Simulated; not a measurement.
# The (100) face of fcc Pt (8-atom slab): surface electronic structure

Aim: the bands that angle-resolved photoemission would see on the (100) face of fcc Pt (8-atom slab), and the vacuum level. Spin–orbit coupling is left out of the bands unless a step names it.

Program: an electronic-structure code. Level of theory: DFT, PBEsol, plane-wave PAW, default files, scalar-relativistic. Results are calculated unless marked as measured.

### Step 1. The structure

The cell holds 8 atoms: 8 Pt. Cell: a = 2.773 Å, b = 3.922 Å, c = 29.726 Å, α = 90.0°, β = 90.0°, γ = 135.0°. It derives from Pt. How the cell was made: stoichiometric; both faces alike. Regions: L1, 1 atom (1 Pt); L2, 1 atom (1 Pt); L3, 1 atom (1 Pt); mid, 2 atoms (2 Pt); rest, 3 atoms (3 Pt). Vacuum lies along c.

### Step 2. Relaxation

Levels and vacuum steps follow bond lengths, so the atoms are relaxed first. 2 atoms are held to stand for the bulk.

Input file input.yaml:

```yaml
crystal:
  lattice:
    - [2.7731313745, 0.0, 0.0]
    - [-2.7731313745, 2.7731313745, 0.0]
    - [0.0, 0.0, 29.7263]
  atoms:
    - { symbol: Pt, position: [1.0, 1.0, 0.730878044] }
    - { symbol: Pt, position: [1.0, 0.5, 0.664912889] }
    - { symbol: Pt, position: [1.0, 1.0, 0.598947733] }
    - { symbol: Pt, position: [1.0, 0.5, 0.532982578] }
    - { symbol: Pt, position: [1.0, 1.0, 0.467017422] }
    - { symbol: Pt, position: [1.0, 0.5, 0.401052267] }
    - { symbol: Pt, position: [1.0, 1.0, 0.335087111] }
    - { symbol: Pt, position: [1.0, 0.5, 0.269121956] }
kpoints:
  mp_grid: { grid: [16, 16, 1] }
scf:
  occupations: { method: fermi_dirac, width: 0.05 }
  n_extra_bands: 8
hamiltonian:
  xc: pbesol
  pseudopotentials: { kind: paw }
output:
  forces: true
  write_potential: true
  volumetric_format: []
relax:
  f_tol: 0.03
  max_steps: 45
  constraints: [{ sites: [3, 4] }]
```

On the command line:

```console
$ dft run input.yaml --threads 4 --pin off --max-ram 12288MiB --backend cpu --events-out ev --progress --plain --runs-dir out
```

Numbers of over 12 decimals in the logs are rounded to 6 here.

The log of the run:

```text
scf.n_extra_bands = 8 over 72 filled bands (N_el = 144.0): the run solves 80 bands
Engine: dft, x86_64-unknown-linux-gnu
Pseudopotentials: kind: paw
Pseudopotential: Pt, paw, valence charge 18, recommended cutoff 420 eV (normal), Pt.paw
Functional definition: PBEsol
  exchange = pbesol_x
  correlation = pbesol_c
Crystal: 8 atoms, lattice volume = 228.603 Å³
Basis set: ecut = 420 eV, 4559 PW (Γ), exchange–correlation on 40×54×400 points (8 copies of the dense FFT grid, shifted against one another)
Bands: 80, of which v1, the nominal top of the filled ones, is band 72 counted from 1 (71 counted from 0)
Symmetry: 16 space group operations
Space group: P4/nmm (ITA 129), of the structure as read, at distance tolerance 6.1e-5 Å
k-points: 45 of 256
Non-local potential: Pt, projectors of the file, l = 0: 3, l = 1: 2, l = 2: 2, l = 3: 1
PAW form: soft (Blöchl's): semilocal exchange-correlation on the pseudo side does not see the compensation charge
PAW frozen core: Pt, regenerated for the run's functional, and the local potential with it (the file was generated under x = pbe(κ = 0.804, μ = 0.219515), c = pbe(β = 0.066725))
PAW one-centre angular grid: Pt, 590 points (default); XC on 64 Gauss nodes
Initial density: superposition of atomic densities (neutral atoms: chi_scale 0, normalization atom), corrected by the library's trained network
Initial wavefunctions: pseudopotential atomic-orbital guess
Functional: x = pbesol(κ = 0.804, μ = 0.123457), c = pbesol(β = 0.046)
SCF iter   1: F=—  HF=-99068.636781 eV  |F-HF|=—  |Δ(HF+E_count)|=         —  Δρ=2.21e-2  dr2=2.34e1  ethr=1.77e-3  ⟨swp⟩=7.4  Hψ=15101  notcnv=0  defer=6
preconditioner: auto → LDOS  [metal: Δε(μ)=0.003 eV  Ē_g=5.472 eV  σ=0.050 eV  W_gap=0.01  n_scr=66 (ndim 8)  ℏωp=22.0 eV  f_vac=0.432  D(μ)=15.64/eV (n_scr^D=184)  β→1.0]
SCF iter   2: F=—  HF=-99068.420842 eV  |F-HF|=—  |Δ(HF+E_count)|=   2.16e-1  Δρ=6.94e-3  dr2=6.22e-1  ethr=1.77e-3  ⟨swp⟩=2.0  Hψ=4531  notcnv=0  defer=38
SCF iter   3: F=—  HF=-99068.413882 eV  |F-HF|=—  |Δ(HF+E_count)|=   6.96e-3  Δρ=3.48e-3  dr2=9.27e-2  ethr=4.32e-4  ⟨swp⟩=2.0  Hψ=4721  notcnv=0  defer=38
SCF iter   4: F=—  HF=-99068.404573 eV  |F-HF|=—  |Δ(HF+E_count)|=   9.31e-3  Δρ=8.46e-4  dr2=5.10e-3  ethr=6.44e-5  ⟨swp⟩=2.0  Hψ=5257  notcnv=0  defer=38
SCF iter   5: F=—  HF=-99068.403781 eV  |F-HF|=—  |Δ(HF+E_count)|=   7.92e-4  Δρ=4.96e-4  dr2=2.66e-3  ethr=3.54e-6  ⟨swp⟩=2.4  Hψ=5425  notcnv=0  defer=38
SCF iter   6: F=—  HF=-99068.403695 eV  |F-HF|=—  |Δ(HF+E_count)|=   8.61e-5  Δρ=2.98e-4  dr2=1.15e-3  ethr=1.85e-6  ⟨swp⟩=1.0  Hψ=3564  notcnv=0  defer=38
SCF iter   7: F=—  HF=-99068.403660 eV  |F-HF|=—  |Δ(HF+E_count)|=   3.56e-5  Δρ=1.09e-4  dr2=1.07e-4  ethr=7.99e-7  ⟨swp⟩=1.3  Hψ=3762  notcnv=0  defer=38
SCF iter   8: F=-99068.403656 eV  HF=-99068.403661 eV  |F-HF|=5.30e-6  |Δ(HF+E_count)|=   1.25e-6  Δρ=3.01e-5  dr2=6.88e-6  ethr=1.56e-8  ⟨swp⟩=12.0  Hψ=36151  notcnv=0
SCF 1 converged in 8 iterations: F = -99068.403656 eV  dr2 = 6.88e-6
  greatest PAW one-centre occupation: 1.000 electrons in one spin orbital (limit 2), on the Pt atom at site 5 (counted from 0), in its partial waves of l = 0
relax step   1: F+E_penalty+E_count = -99068.40365567 eV  Δ(F+E_penalty+E_count) = +0.000e0 eV  max|allowed force component| = 4.506e-1 eV/Å  Δτ_max = 0.0000 Å  (8 SCF iters, dr2 threshold 2.25e-5 eV, accepted)
Initial density: handed on by an earlier stage of this run
Initial wavefunctions: those handed on with the density
SCF iter   1: F=—  HF=-99068.489782 eV  |F-HF|=—  |Δ(HF+E_count)|=         —  Δρ=1.70e-2  dr2=5.23e0  ethr=3.10e-3  ⟨swp⟩=4.7  Hψ=8645  notcnv=0  defer=16
preconditioner: auto → LDOS  [metal: Δε(μ)=0.005 eV  Ē_g=5.661 eV  σ=0.050 eV  W_gap=0.02  n_scr=66 (ndim 8)  ℏωp=22.0 eV  f_vac=0.443  D(μ)=14.60/eV (n_scr^D=168)  β→1.0]
SCF iter   2: F=—  HF=-99068.432058 eV  |F-HF|=—  |Δ(HF+E_count)|=   5.77e-2  Δρ=5.93e-3  dr2=3.79e-1  ethr=3.10e-3  ⟨swp⟩=2.0  Hψ=4611  notcnv=0  defer=38
SCF iter   3: F=—  HF=-99068.405657 eV  |F-HF|=—  |Δ(HF+E_count)|=   2.64e-2  Δρ=4.61e-3  dr2=1.00e-1  ethr=2.63e-4  ⟨swp⟩=3.1  Hψ=6882  notcnv=0  defer=43
SCF iter   4: F=—  HF=-99068.388191 eV  |F-HF|=—  |Δ(HF+E_count)|=   1.75e-2  Δρ=9.90e-4  dr2=8.96e-3  ethr=6.95e-5  ⟨swp⟩=2.0  Hψ=5652  notcnv=0  defer=43
SCF iter   5: F=—  HF=-99068.387248 eV  |F-HF|=—  |Δ(HF+E_count)|=   9.44e-4  Δρ=6.62e-4  dr2=3.77e-3  ethr=6.22e-6  ⟨swp⟩=2.0  Hψ=4792  notcnv=0  defer=43
SCF iter   6: F=—  HF=-99068.387159 eV  |F-HF|=—  |Δ(HF+E_count)|=   8.84e-5  Δρ=2.87e-4  dr2=7.31e-4  ethr=2.62e-6  ⟨swp⟩=1.6  Hψ=4179  notcnv=0  defer=43
SCF iter   7: F=—  HF=-99068.387113 eV  |F-HF|=—  |Δ(HF+E_count)|=   4.59e-5  Δρ=9.85e-5  dr2=9.41e-5  ethr=5.07e-7  ⟨swp⟩=2.0  Hψ=4598  notcnv=0  defer=43
SCF iter   8: F=-99068.387109 eV  HF=-99068.387113 eV  |F-HF|=3.83e-6  |Δ(HF+E_count)|=   3.85e-7  Δρ=3.41e-5  dr2=6.27e-6  ethr=8.81e-9  ⟨swp⟩=12.0  Hψ=35788  notcnv=0
SCF 2 converged in 8 iterations: F = -99068.387109 eV  dr2 = 6.27e-6
  greatest PAW one-centre occupation: 1.000 electrons in one spin orbital (limit 2), on the Pt atom at site 6 (counted from 0), in its partial waves of l = 0
relax step   2: F+E_penalty+E_count = -99068.38710918 eV  Δ(F+E_penalty+E_count) = +1.655e-2 eV  max|allowed force component| = 6.374e-1 eV/Å  Δτ_max = 0.1755 Å  (8 SCF iters, dr2 threshold 1.27e-5 eV, rejected (line search))
iter 1 solved again at ethr=5.63e-4 eV; its pass at ethr=3.10e-3 eV (dr2=8.11e-1 eV) is discarded
SCF iter   1: F=—  HF=-99068.456105 eV  |F-HF|=—  |Δ(HF+E_count)|=         —  Δρ=7.59e-3  dr2=8.80e-1  ethr=5.63e-4  ⟨swp⟩=1.4  Hψ=11955  notcnv=0  defer=39
eigensolver tolerance schedule calibrated: the retry pair's looser diagonalisation under-reported the residual by θ = 0.08 (0.11/decade); ethr = c·dr2/N_el runs at the constant in force after the calibration composes with the one it found (an armed cap, an earlier calibration), c = 8.8e-2
preconditioner: auto → LDOS  [metal: Δε(μ)=0.001 eV  Ē_g=5.583 eV  σ=0.050 eV  W_gap=0.01  n_scr=66 (ndim 8)  ℏωp=22.0 eV  f_vac=0.438  D(μ)=17.30/eV (n_scr^D=210)  β→1.0]
SCF iter   2: F=—  HF=-99068.446707 eV  |F-HF|=—  |Δ(HF+E_count)|=   9.40e-3  Δρ=3.06e-3  dr2=1.34e-1  ethr=5.38e-4  ⟨swp⟩=2.0  Hψ=5211  notcnv=0  defer=39
SCF iter   3: F=—  HF=-99068.438727 eV  |F-HF|=—  |Δ(HF+E_count)|=   7.98e-3  Δρ=2.09e-3  dr2=2.90e-2  ethr=8.20e-5  ⟨swp⟩=2.5  Hψ=5983  notcnv=0  defer=41
SCF iter   4: F=—  HF=-99068.434864 eV  |F-HF|=—  |Δ(HF+E_count)|=   3.86e-3  Δρ=4.79e-4  dr2=1.57e-3  ethr=1.77e-5  ⟨swp⟩=2.6  Hψ=5757  notcnv=0  defer=41
SCF iter   5: F=—  HF=-99068.434800 eV  |F-HF|=—  |Δ(HF+E_count)|=   6.38e-5  Δρ=2.63e-4  dr2=5.90e-4  ethr=9.59e-7  ⟨swp⟩=2.3  Hψ=5340  notcnv=0  defer=41
SCF iter   6: F=—  HF=-99068.434813 eV  |F-HF|=—  |Δ(HF+E_count)|=   1.30e-5  Δρ=1.34e-4  dr2=1.63e-4  ethr=3.61e-7  ⟨swp⟩=1.1  Hψ=3565  notcnv=0  defer=41
SCF iter   7: F=—  HF=-99068.434815 eV  |F-HF|=—  |Δ(HF+E_count)|=   2.74e-6  Δρ=6.14e-5  dr2=4.19e-5  ethr=9.99e-8  ⟨swp⟩=1.3  Hψ=3801  notcnv=0  defer=41
SCF iter   8: F=—  HF=-99068.434150 eV  |F-HF|=—  |Δ(HF+E_count)|=   6.65e-4  Δρ=1.19e-5  dr2=9.04e-7  ethr=2.56e-8  ⟨swp⟩=1.8  Hψ=4094  notcnv=0  defer=41
SCF iter   9: F=—  HF=-99068.434150 eV  |F-HF|=—  |Δ(HF+E_count)|=   3.91e-7  Δρ=6.96e-6  dr2=3.02e-7  ethr=5.53e-10  ⟨swp⟩=2.5  Hψ=5676  notcnv=0  defer=41
SCF iter  10: F=-99068.434150 eV  HF=-99068.434150 eV  |F-HF|=5.25e-8  |Δ(HF+E_count)|=   4.34e-8  Δρ=4.34e-6  dr2=8.37e-8  ethr=6.11e-11  ⟨swp⟩=9.0  Hψ=29046  notcnv=0
SCF 3 converged in 10 iterations: F = -99068.434150 eV  dr2 = 8.37e-8
relax step   3: F+E_penalty+E_count = -99068.43415041 eV  Δ(F+E_penalty+E_count) = -3.049e-2 eV  max|allowed force component| = 6.432e-2 eV/Å  Δτ_max = 0.0875 Å  (10 SCF iters, accepted)
SCF iter   1: F=—  HF=-99068.435494 eV  |F-HF|=—  |Δ(HF+E_count)|=         —  Δρ=7.44e-4  dr2=1.32e-2  ethr=3.22e-5  ⟨swp⟩=2.1  Hψ=5456  notcnv=0  defer=41
preconditioner: auto → LDOS  [metal: Δε(μ)=0.007 eV  Ē_g=5.567 eV  σ=0.050 eV  W_gap=0.04  n_scr=66 (ndim 8)  ℏωp=22.0 eV  f_vac=0.437  D(μ)=17.13/eV (n_scr^D=210)  β→1.0]
SCF iter   2: F=—  HF=-99068.435400 eV  |F-HF|=—  |Δ(HF+E_count)|=   9.37e-5  Δρ=2.41e-4  dr2=1.13e-3  ethr=9.15e-6  ⟨swp⟩=1.1  Hψ=4323  notcnv=0  defer=41
SCF iter   3: F=—  HF=-99068.435348 eV  |F-HF|=—  |Δ(HF+E_count)|=   5.26e-5  Δρ=1.72e-4  dr2=3.01e-4  ethr=7.84e-7  ⟨swp⟩=2.4  Hψ=5350  notcnv=0  defer=41
SCF iter   4: F=—  HF=-99068.435326 eV  |F-HF|=—  |Δ(HF+E_count)|=   2.19e-5  Δρ=4.78e-5  dr2=1.58e-5  ethr=2.09e-7  ⟨swp⟩=2.0  Hψ=4979  notcnv=0  defer=41
SCF iter   5: F=—  HF=-99068.434660 eV  |F-HF|=—  |Δ(HF+E_count)|=   6.66e-4  Δρ=2.69e-5  dr2=7.33e-6  ethr=1.10e-8  ⟨swp⟩=2.0  Hψ=4978  notcnv=0  defer=41
SCF iter   6: F=—  HF=-99068.434661 eV  |F-HF|=—  |Δ(HF+E_count)|=   1.02e-6  Δρ=1.26e-5  dr2=1.23e-6  ethr=5.09e-9  ⟨swp⟩=1.2  Hψ=3574  notcnv=0  defer=41
SCF iter   7: F=—  HF=-99068.434661 eV  |F-HF|=—  |Δ(HF+E_count)|=  8.44e-10  Δρ=4.15e-6  dr2=1.81e-7  ethr=8.55e-10  ⟨swp⟩=1.7  Hψ=4085  notcnv=0  defer=41
SCF iter   8: F=-99068.434661 eV  HF=-99068.434661 eV  |F-HF|=3.10e-9  |Δ(HF+E_count)|=   4.73e-8  Δρ=1.09e-6  dr2=4.78e-9  ethr=6.94e-11  ⟨swp⟩=10.3  Hψ=27082  notcnv=0
SCF 4 converged in 8 iterations: F = -99068.434661 eV  dr2 = 4.78e-9
relax step   4: F+E_penalty+E_count = -99068.43466103 eV  Δ(F+E_penalty+E_count) = -5.106e-4 eV  max|allowed force component| = 2.475e-3 eV/Å  Δτ_max = 0.0064 Å  (8 SCF iters, accepted)
NSCF: frozen V_eff on 45 k-points
the band table was solved once a step of the walk had ended and its energy, with any forces and stress, was formed, with the checks that follow a solve (15111 applications of the Hamiltonian). They found nothing against the state; the energy, forces and stress were not computed again (output.eigenvalues in the input reference)
WARN: The output density's exchange-correlation potential varies sharply where the density is thin. Do not read a vacuum level from v_tot or v_xc, or from such a field of the output density. On a cell that repeats whose density bears no net charge and no dipole along the vacuum's axis use v_es (v_loc + v_h of the components); under efield.dipole_correction with no amplitude use v_es + v_field, which holds any externa [...]
SCF converged after 8 iterations
Free energy (F): -99068.434661 eV
Harris-Foulkes:  -99068.434661 eV  (|F-HF|=3.10e-9)
Internal energy: -99068.298602 eV  (E = F + TS)
E sigma→0 (E₀):  -99068.366632 eV
Entropy (-TS):   -0.136059 eV (-17.007 meV/atom)
Fermi energy:    9.498868 eV
--- Per-component energies (eV) ---
  E_band       = -3009.518701
  E_kinetic    = 5100.667278
  E_local      = -289009.574392  (includes V_loc(G=0)·N_el)
  E_nonlocal   = 1625.235449
  E_hartree    = 142009.278157
  E_xc         = -2079.943559
  E_vxc        = -2415.507923  (∫ρ·V_xc dr)
  E_paw        = -74531.138884  (= ΣΔE_a)
  E_vpaw       = -2328.894417  (= ΣTr[D̂ρ^β])
  E_aug_tail   = 0.001504  (compensation charges beyond the density's cutoff)
  E_ewald      = 117814.879995
  E_core_change = 2.295849  (= ΣΔE_core)
  E_smearing   = -0.136059  (= −TS)
  E_closure    = -0.000000  (closes the sum)
  Σ components = -99068.434661   (vs F -99068.434661, Δ=0.00e0)
--- Forces (eV/Å), atoms counted from 1 ---
  atom   1  Pt     0.00000000    -0.00000000     0.00064509
  atom   2  Pt     0.00000000     0.00000000     0.00247527
  atom   3  Pt     0.00000000     0.00000000    -0.00210712
  atom   4  Pt     0.00000000     0.00000000     0.00210363
  atom   5  Pt     0.00000000     0.00000000    -0.00210363
  atom   6  Pt     0.00000000    -0.00000000     0.00210712
  atom   7  Pt     0.00000000    -0.00000000    -0.00247527
  atom   8  Pt     0.00000000    -0.00000000    -0.00064509
  max |Σ_I F_I| component: 8.67e-19 eV/Å
--- Band table (eV; the first three rows and the last of 45) ---
  k-point 0: bands = [... 68 lower, 8.8867, 8.8867, 8.9654, 9.1955, 9.3101, 9.5445, 9.5445, 9.5729, ... 4 higher]
  k-point 1: bands = [... 68 lower, 8.6070, 8.6959, 9.1266, 9.1952, 9.2504, 9.2581, 9.4972, 9.5218, ... 4 higher]
  k-point 2: bands = [... 68 lower, 8.4971, 8.5970, 8.7318, 9.0068, 9.1775, 9.3608, 9.4709, 9.5260, ... 4 higher]
  k-point 44: bands = [... 68 lower, 10.0098, 10.0098, 10.5051, 10.5051, 11.9008, 11.9008, 13.3630, 13.3630, ... 4 higher]
--- Relaxed structure (4 steps of the walk, 3 accepted, 0 SCFs on fresh bases) ---
  F+E_penalty+E_count = -99068.43466103 eV   max|allowed force component| = 2.475e-3 eV/Å
  atoms:
    - { symbol: Pt, position: [1.0, 1.0, 0.728152] }
    - { symbol: Pt, position: [1.0, 0.5, 0.664279] }
    - { symbol: Pt, position: [1.0, 1.0, 0.598808] }
    - { symbol: Pt, position: [1.0, 0.5, 0.532982578] }
    - { symbol: Pt, position: [1.0, 1.0, 0.467017422] }
    - { symbol: Pt, position: [1.0, 0.5, 0.401192] }
    - { symbol: Pt, position: [1.0, 1.0, 0.335721] }
    - { symbol: Pt, position: [1.0, 0.5, 0.271848] }
```

The job ended after 36 s (4 threads of Intel Xeon Platinum 8375C at 2.90GHz (Ice Lake), shared host; peak memory 1.1 GiB; 2.3 min of CPU time).

The steps of the relaxation:

| step | energy less that of the first step (eV) | largest force component (eV/Å) |
| --- | --- | --- |
| 1 | 0.0000 | 0.4506 |
| 2 | 0.0165 | 0.6374 |
| 3 | -0.0305 | 0.0643 |
| 4 | -0.0310 | 0.0025 |

Relaxation step 2 was tried and not accepted.

The run keeps the 16 symmetry operations that it works with, so distortions that break them were not tested.

The atoms that moved most (Å):

| atom | dx | dy | dz | length |
| --- | --- | --- | --- | --- |
| Pt8 | 0.000 | 0.000 | 0.081 | 0.081 |
| Pt1 | 0.000 | 0.000 | -0.081 | 0.081 |
| Pt7 | 0.000 | 0.000 | 0.019 | 0.019 |
| Pt2 | 0.000 | 0.000 | -0.019 | 0.019 |

Numbers from this step:

```yaml
free_energy: -99068.4347 eV
energy_at_zero_smearing: -99068.3666 eV
smearing_term_ts: 0.1361 eV
fermi_energy: 9.499 eV
symmetry_operations: 16
work_function_upper_face: 5.796 eV
work_function_lower_face: 5.796 eV
```

The relaxation ends 3.9 meV an atom lower, with a largest force component of 0.0025 eV/Å on the free atoms.

(Part 1 of 3 ends here.)

[Logs are printed without paths, hosts, clocks, repeated set-up lines and the standing remarks that a program may print on its own settings, such as how far it seeks lower states.]

[Hosts, paths, dates, database ids (printed as entryN), source tags and the programs' standing remarks are cut or masked in the printed files.]

[Maps of the electrostatic potential energy from the program leave out the sawtooth potential of an applied field or a dipole correction, so their vacuum need not be flat; work functions include it.]
